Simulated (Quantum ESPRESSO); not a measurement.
## Magnetic state of EuAl2Ge2 from several starts

Wanted: the moments of EuAl2Ge2 and the energy of each order that was tried.

Main program and level: Quantum ESPRESSO 7.5; PBE with U = 6 eV on Eu f (atomic projectors); plane waves with SSSP 1.3 efficiency PBE potentials, no spin-orbit coupling.

## (1) The starting structure

Symmetry: P-3m1, No. 164, trigonal system. The conventional cell has a = 4.214 Å, b = 4.214 Å, c = 7.320 Å, α = 90.00°, β = 90.00°, γ = 120.00°. Eu has 6 Ge at 3.13 Å nearest. Nearest to Al lie 4 Ge at 2.53 to 2.71 Å. Nearest to Ge lie 4 Al at 2.53 to 2.71 Å and 3 Eu at 3.13 Å. Farther neighbours are not listed.

The cell comes from the Crystallography Open Database.

## (2) Start 1: ferro +

The signs are those of the starting moments on the seeded atoms, the atoms that are given a moment.

pw.in reads:

```
&CONTROL
  calculation = 'scf'
  prefix = 'pwscf'
  outdir = './tmp'
  pseudo_dir = './pseudo'
  disk_io = 'nowf'
/
&SYSTEM
  ibrav = 0
  celldm(1) = 8
  nat = 5
  ntyp = 3
  ecutwfc = 50
  ecutrho = 400
  nbnd = 39
  occupations = 'smearing'
  smearing = 'fd'
  degauss = 0.00367493
  nspin = 2
  starting_magnetization(1) = 0.4118
  starting_magnetization(2) = 0
  starting_magnetization(3) = 0
/
&ELECTRONS
  conv_thr = 1d-08
  electron_maxstep = 150
  mixing_beta = 0.3
/
ATOMIC_SPECIES
Eu    151.9640 Eu.paw.z_17.atompaw.wentzcovitch.v1.2.upf
Al     26.9815 Al.pbe-n-kjpaw_psl.1.0.0.UPF
Ge     72.6300 ge_pbe_v1.4.uspp.F.UPF
CELL_PARAMETERS alat
   0.9954132361466    0.0000000000000    0.0000000000000
  -0.4977066180733    0.8620531497550    0.0000000000000
   0.0000000000000    0.0000000000000    1.7290994040326
ATOMIC_POSITIONS crystal
Eu      0.0000000000    0.0000000000    0.0000000000
Al      0.3333333333    0.6666666667    0.6383000000
Al      0.6666666667    0.3333333333    0.3617000000
Ge      0.3333333333    0.6666666667    0.2684000000
Ge      0.6666666667    0.3333333333    0.7316000000
K_POINTS automatic
8 8 4 0 0 0
HUBBARD {atomic}
U Eu-4f 6.0000
```

On the command line:

```
> OMP_NUM_THREADS=1 mpirun -n 8 pw.x -nk 8 -in pw.in > pw.out
```

Output:

```text
Program PWSCF v.7.5 starts

     file Eu.paw.z_17.atompaw.wentzcovitch.v1.2.upf: wavefunction(s)  6S 0P 5D 0D 4F 0F renormalized
     file Al.pbe-n-kjpaw_psl.1.0.0.UPF: wavefunction(s)  3S 3P renormalized
     Message from routine setup:
     using ibrav=0 with symmetry is DISCOURAGED, use correct ibrav instead

     K-points division:     npool     =       8
     Subspace diagonalization in iterative solution of the eigenvalue problem:

     G-vector sticks info
     --------------------
     sticks:   dense  smooth     PW     G-vecs:    dense   smooth      PW
     Sum        1759     859    253               102635    36153    5721

     Using Slab Decomposition

     bravais-lattice index     =            0
     lattice parameter (alat)  =       8.0000  a.u.
     unit-cell volume          =     759.6742 (a.u.)^3
     number of atoms/cell      =            5
     number of atomic types    =            3
     number of electrons       =        51.00
     number of Kohn-Sham states=           39
     kinetic-energy cutoff     =      50.0000  Ry
     charge density cutoff     =     400.0000  Ry
     scf convergence threshold =      1.0E-08
     mixing beta               =       0.3000
     number of iterations used =            8  plain     mixing
     Exchange-correlation=  SLA  PW   PBX  PBC
                           (   1   4   3   4   0   0   0)
     Hubbard projectors: atomic
     Hubbard parameters of DFT+U (Dudarev formulation) in eV:
     U(Eu-4f) =  6.0000

     Internal variables: lda_plus_u =T, lda_plus_u_kind = 0

     Internal variables: orbital_resolved =F, hub_pot_fix =F, apply_U = F

     celldm(1)=   8.000000  celldm(2)=   0.000000  celldm(3)=   0.000000
     celldm(4)=   0.000000  celldm(5)=   0.000000  celldm(6)=   0.000000

     crystal axes: (cart. coord. in units of alat)
               a(1) = (   0.995413   0.000000   0.000000 )
               a(2) = (  -0.497707   0.862053   0.000000 )
               a(3) = (   0.000000   0.000000   1.729099 )

     reciprocal axes: (cart. coord. in units 2 pi/alat)
               b(1) = (  1.004608  0.580011 -0.000000 )
               b(2) = (  0.000000  1.160021  0.000000 )
               b(3) = (  0.000000 -0.000000  0.578336 )

     PseudoPot. # 1 for Eu read from file:
     Eu.paw.z_17.atompaw.wentzcovitch.v1.2.upf
     Pseudo is Projector augmented-wave + core cor, Zval = 17.0
     Generated using ATOMPAW code
     Shape of augmentation charge: BESSEL
     Using radial grid of 1109 points,  8 beta functions with:
                l(1) =   0
                l(2) =   0
                l(3) =   1
                l(4) =   1
                l(5) =   2
                l(6) =   2
                l(7) =   3
                l(8) =   3
     Q(r) pseudized with 0 coefficients

     PseudoPot. # 2 for Al read from file:
     Al.pbe-n-kjpaw_psl.1.0.0.UPF
     Pseudo is Projector augmented-wave + core cor, Zval =  3.0
     Generated using "atomic" code by A. Dal Corso  v.5.1
     Shape of augmentation charge: PSQ
     Using radial grid of 1135 points,  6 beta functions with:
                l(1) =   0
                l(2) =   0
                l(3) =   1
                l(4) =   1
                l(5) =   2
                l(6) =   2
     Q(r) pseudized with 0 coefficients

     PseudoPot. # 3 for Ge read from file:
     ge_pbe_v1.4.uspp.F.UPF
     Pseudo is Ultrasoft + core correction, Zval = 14.0
     Generated by new atomic code, or converted to UPF format
     Using radial grid of  873 points,  6 beta functions with:
                l(1) =   0
                l(2) =   0
                l(3) =   1
                l(4) =   1
                l(5) =   2
                l(6) =   2
     Q(r) pseudized with  8 coefficients,  rinner =    1.400   1.400   1.400
                                                       1.400   1.400

     atomic species   valence    mass     pseudopotential
     Eu               17.00   151.96400     Eu( 1.00)
     Al                3.00    26.98150     Al( 1.00)
     Ge               14.00    72.63000     Ge( 1.00)

     Starting magnetic structure
     atomic species   magnetization
     Eu              0.412
     Al              0.000
     Ge              0.000

     12 Sym. Ops., with inversion, found

   Cartesian axes

     site n.     atom                  positions (alat units)
         1        Eu     tau(   1) = (   0.0000000   0.0000000   0.0000000  )
         2        Al     tau(   2) = (  -0.0000000   0.5747021   1.1036841  )
         3        Al     tau(   3) = (   0.4977066   0.2873510   0.6254153  )
         4        Ge     tau(   4) = (  -0.0000000   0.5747021   0.4640903  )
         5        Ge     tau(   5) = (   0.4977066   0.2873510   1.2650091  )

     number of k points=    35  Fermi-Dirac smearing, width (Ry)=  0.0037
                       cart. coord. in units 2pi/alat
        k(    1) = (   0.0000000   0.0000000   0.0000000), wk =   0.0039062
        k(    2) = (   0.0000000   0.0000000   0.1445839), wk =   0.0078125
        k(    3) = (   0.0000000   0.0000000  -0.2891679), wk =   0.0039062
        k(    4) = (   0.0000000   0.1450027   0.0000000), wk =   0.0234375
        k(    5) = (   0.0000000   0.1450027   0.1445839), wk =   0.0234375
        [... 30 further k-points ...]

     Dense  grid:   102635 G-vectors     FFT dimensions: (  54,  54,  90)

     Smooth grid:    36153 G-vectors     FFT dimensions: (  36,  36,  64)

     Generating pointlists ...
     new r_m :   0.3047 (alat units)  2.4377 (a.u.) for type    1
     new r_m :   0.2462 (alat units)  1.9698 (a.u.) for type    2
     new r_m :   0.2462 (alat units)  1.9698 (a.u.) for type    3

     Initial potential from superposition of free atoms

     starting charge      50.9890, renormalised to      51.0000

     STARTING HUBBARD OCCUPATIONS:

     =================== HUBBARD OCCUPATIONS ===================
     ------------------------ ATOM    1 ------------------------
     Tr[ns(  1)] (up, down, total) =   6.00000  0.00000  6.00000
     Atomic magnetic moment for atom   1 =   6.00000
     [... lines left out ...]
     Number of occupied Hubbard levels =    6.0000

     Atomic wfc used for Hubbard projectors are NOT orthogonalized

     Starting wfcs are   58 randomized atomic wfcs
     Checking if some PAW data can be deallocated...

     Self-consistent Calculation

     iteration #  1     ecut=    50.00 Ry     beta= 0.30
     Davidson diagonalization with overlap
     ethr =  1.00E-02,  avg # of iterations =  3.5

     =================== HUBBARD OCCUPATIONS ===================
     ------------------------ ATOM    1 ------------------------
     Tr[ns(  1)] (up, down, total) =   7.00049  0.02080  7.02129
     Atomic magnetic moment for atom   1 =   6.97970
     [... lines left out ...]
     Number of occupied Hubbard levels =    7.0213

     total energy              =   -1148.75924322 Ry
     estimated scf accuracy    <       0.68021755 Ry

     total magnetization       =     7.17 Bohr mag/cell
     absolute magnetization    =     7.62 Bohr mag/cell

     iteration #  2     ecut=    50.00 Ry     beta= 0.30
     Davidson diagonalization with overlap
     ethr =  1.33E-03,  avg # of iterations =  3.3

     total energy              =   -1148.90399255 Ry
     estimated scf accuracy    <       0.17845392 Ry

     total magnetization       =     7.07 Bohr mag/cell
     absolute magnetization    =     7.34 Bohr mag/cell

     iteration #  3     ecut=    50.00 Ry     beta= 0.30
     Davidson diagonalization with overlap
     ethr =  3.50E-04,  avg # of iterations =  6.1

     total energy              =   -1148.95224198 Ry
     estimated scf accuracy    <       0.05667744 Ry

     total magnetization       =     7.08 Bohr mag/cell
     absolute magnetization    =     7.37 Bohr mag/cell

     [... further iterations left out ...]

     iteration # 10     ecut=    50.00 Ry     beta= 0.30
     Davidson diagonalization with overlap
     ethr =  7.83E-09,  avg # of iterations =  2.5

     total energy              =   -1148.96992117 Ry
     estimated scf accuracy    <       0.00000003 Ry

     total magnetization       =     7.03 Bohr mag/cell
     absolute magnetization    =     7.23 Bohr mag/cell

     iteration # 11     ecut=    50.00 Ry     beta= 0.30
     Davidson diagonalization with overlap
     ethr =  6.62E-11,  avg # of iterations =  5.1

     total energy              =   -1148.96992133 Ry
     estimated scf accuracy    <       0.00000007 Ry

     total magnetization       =     7.03 Bohr mag/cell
     absolute magnetization    =     7.23 Bohr mag/cell

     iteration # 12     ecut=    50.00 Ry     beta= 0.30
     Davidson diagonalization with overlap
     ethr =  6.62E-11,  avg # of iterations =  3.9

     total energy              =   -1148.96992140 Ry
     estimated scf accuracy    <       0.00000002 Ry

     total magnetization       =     7.03 Bohr mag/cell
     absolute magnetization    =     7.23 Bohr mag/cell

     iteration # 13     ecut=    50.00 Ry     beta= 0.30
     Davidson diagonalization with overlap
     ethr =  3.13E-11,  avg # of iterations =  2.6

     Magnetic moment per site  (integrated on atomic sphere of radius R)
     atom   1 (R=0.305)  charge= 14.9516  magn=  6.8816
     atom   2 (R=0.246)  charge=  1.1345  magn= -0.0069
     atom   3 (R=0.246)  charge=  1.1345  magn= -0.0069
     atom   4 (R=0.246)  charge= 12.0670  magn= -0.0241
     atom   5 (R=0.246)  charge= 12.0670  magn= -0.0241

     End of self-consistent calculation

     =================== HUBBARD OCCUPATIONS ===================
     ------------------------ ATOM    1 ------------------------
     Tr[ns(  1)] (up, down, total) =   6.91520  0.01125  6.92645
     Atomic magnetic moment for atom   1 =   6.90396
     [... lines left out ...]
     Number of occupied Hubbard levels =    6.9265

     [... lines left out ...]
     the Fermi energy is     8.9829 ev

!    total energy              =   -1148.96992141 Ry
     estimated scf accuracy    <          4.3E-10 Ry
     smearing contrib. (-TS)   =      -0.00059039 Ry
     internal energy E=F+TS    =   -1148.96933102 Ry

     The total energy is F=E-TS. E is the sum of the following terms:
     one-electron contribution =    -396.12518823 Ry
     hartree contribution      =     240.51482188 Ry
     xc contribution           =    -143.23398386 Ry
     ewald contribution        =    -324.05511814 Ry
     Hubbard energy            =       0.02093460 Ry
     one-center paw contrib.   =    -526.09079726 Ry

     total magnetization       =     7.03 Bohr mag/cell
     absolute magnetization    =     7.23 Bohr mag/cell

     convergence has been achieved in  13 iterations

=------------------------------------------------------------------------------=
   JOB DONE.
=------------------------------------------------------------------------------=
```

Run time: 2.7 min. Hardware: 8 MPI ranks of Intel Xeon at 2.50GHz (Skylake/Cascade Lake), shared host; peak memory 2.2 GiB; 22 min of CPU time.

Spin moment in the atom's sphere by atom:

| atom | spin moment in the atom's sphere (μB) |
| --- | --- |
| Eu1 | 6.88 |
| Al2 | -0.01 |
| Al3 | -0.01 |
| Ge4 | -0.02 |
| Ge5 | -0.02 |

Numbers from this step:

| Quantity | Value |
| --- | --- |
| smearing term TS | 0.008033 eV |
| magnetization | 7.033 μB |
| absolute magnetization | 7.231 μB |
| final state | ferromagnetic |

(Part 1 of 2 ends here.)

[Logs and program files are shortened in this print: banners, set-up blocks, solver, clock and traceback lines can be left out without a mark of their own.]

[Logs are printed without paths, hosts, clocks, repeated set-up lines and the standing remarks that a program may print on its own settings, such as how far it seeks lower states.]

[Hosts, paths, dates, database ids (printed as entryN), source tags and the programs' standing remarks are cut or masked in the printed files.]

[Where a cell is said to come from a database of computed structures, the database is the Materials Project.]
